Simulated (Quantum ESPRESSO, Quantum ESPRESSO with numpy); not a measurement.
## GaP: gap against imposed strain, fitted and tested on a withheld row

System: GaP, 2 Ga and 2 P in the cell. From the study “GaP under biaxial strain, [001] free”.

Method: DFT PBEsol, scalar-relativistic, plane waves, GBRV ultrasoft pseudopotentials (Quantum ESPRESSO 7.5). Settings shared by all rows: cutoff 45 Ry, 6×6×6 k-mesh. Under compression the gap changes by -118 meV for each per cent of compression (line through 4 points, worst residual 2 meV). Under tension the gap changes by +98 meV for each per cent of tension (line through 4 points, worst residual 2 meV). Semilocal functionals usually give gaps that are too small, and light masses that are too light along with them. Spin–orbit coupling is left out, which can shift and split bands of the heavier elements.

In-plane strain imposed, axis [001] free; members that ran out of time are missing.

The table, with one value held back:

| imposed strain | gap (eV) |
| --- | --- |
| -0.015 | 0.5102 |
| -0.01 | 0.5730 |
| -0.005 | 0.6321 |
| 0 | 0.6868 |
| 0.005 | ? |
| 0.01 | 0.7878 |
| 0.015 | 0.8330 |

**Question.** Fit the rows given and predict the gap at imposed strain = 0.005.

**Law.** While the same band edges bound the gap, it moves smoothly with the deformation; a parabola in x, the imposed strain holds the slope and its change. In symbols, E_g = c0 + c1 x + c2 x², with gap in eV.

**Fit.** Least squares on 6 rows gives c0 = 0.687224, c1 = 10.7511 and c2 = -69.1667.

| imposed strain | computed | fit | computed − fit |
| --- | --- | --- | --- |
| -0.015 | 0.5102 | 0.51039 | -0.00019 |
| -0.01 | 0.5730 | 0.57280 | 0.00020 |
| -0.005 | 0.6321 | 0.63174 | 0.00036 |
| 0 | 0.6868 | 0.68722 | -0.00042 |
| 0.01 | 0.7878 | 0.78782 | -0.00002 |
| 0.015 | 0.8330 | 0.83293 | 0.00007 |

The slope at x = 0 is 10.8 eV per unit of imposed strain.

**Prediction.** At imposed strain = 0.005 the law predicts 0.73925 eV. The computed value is 0.7389 eV, 0.00035 below the prediction (under 0.1 % of it). The row lies between fitted rows, so this is an interpolation. The miss is 1.4 times the rms residual of the fit, 0.00026.

Wall times in the study that this comes from, which may hold more runs than are used here (Quantum ESPRESSO's pw.x, PBEsol, GaP, 4 atoms, cutoff 45 Ry), all on 4 MPI ranks of Arm Neoverse V2, shared host:

| run | k-mesh | dense mesh | runs | wall time |
| --- | --- | --- | --- | --- |
| SCF | 6×6×6 | – | 2 | 33 to 44 s each |
| cell relaxation | 6×6×6 | – | 1 | 4.1 min |
| relaxation of atoms | 6×6×6 | – | 16 | 41 s to 2 min each |
| states at fixed density | 12×12×12 | 12×12×12 | 7 | 2.4 to 2.5 min each |
| bands at fixed density | – | – | 27 | 14 s to 2.4 min each |

Each time is that of one step. Some steps read the files of earlier runs, which need not all be listed here.

[Hosts, paths, dates, database ids (printed as entryN), source tags and the programs' standing remarks are cut or masked in the printed files.]
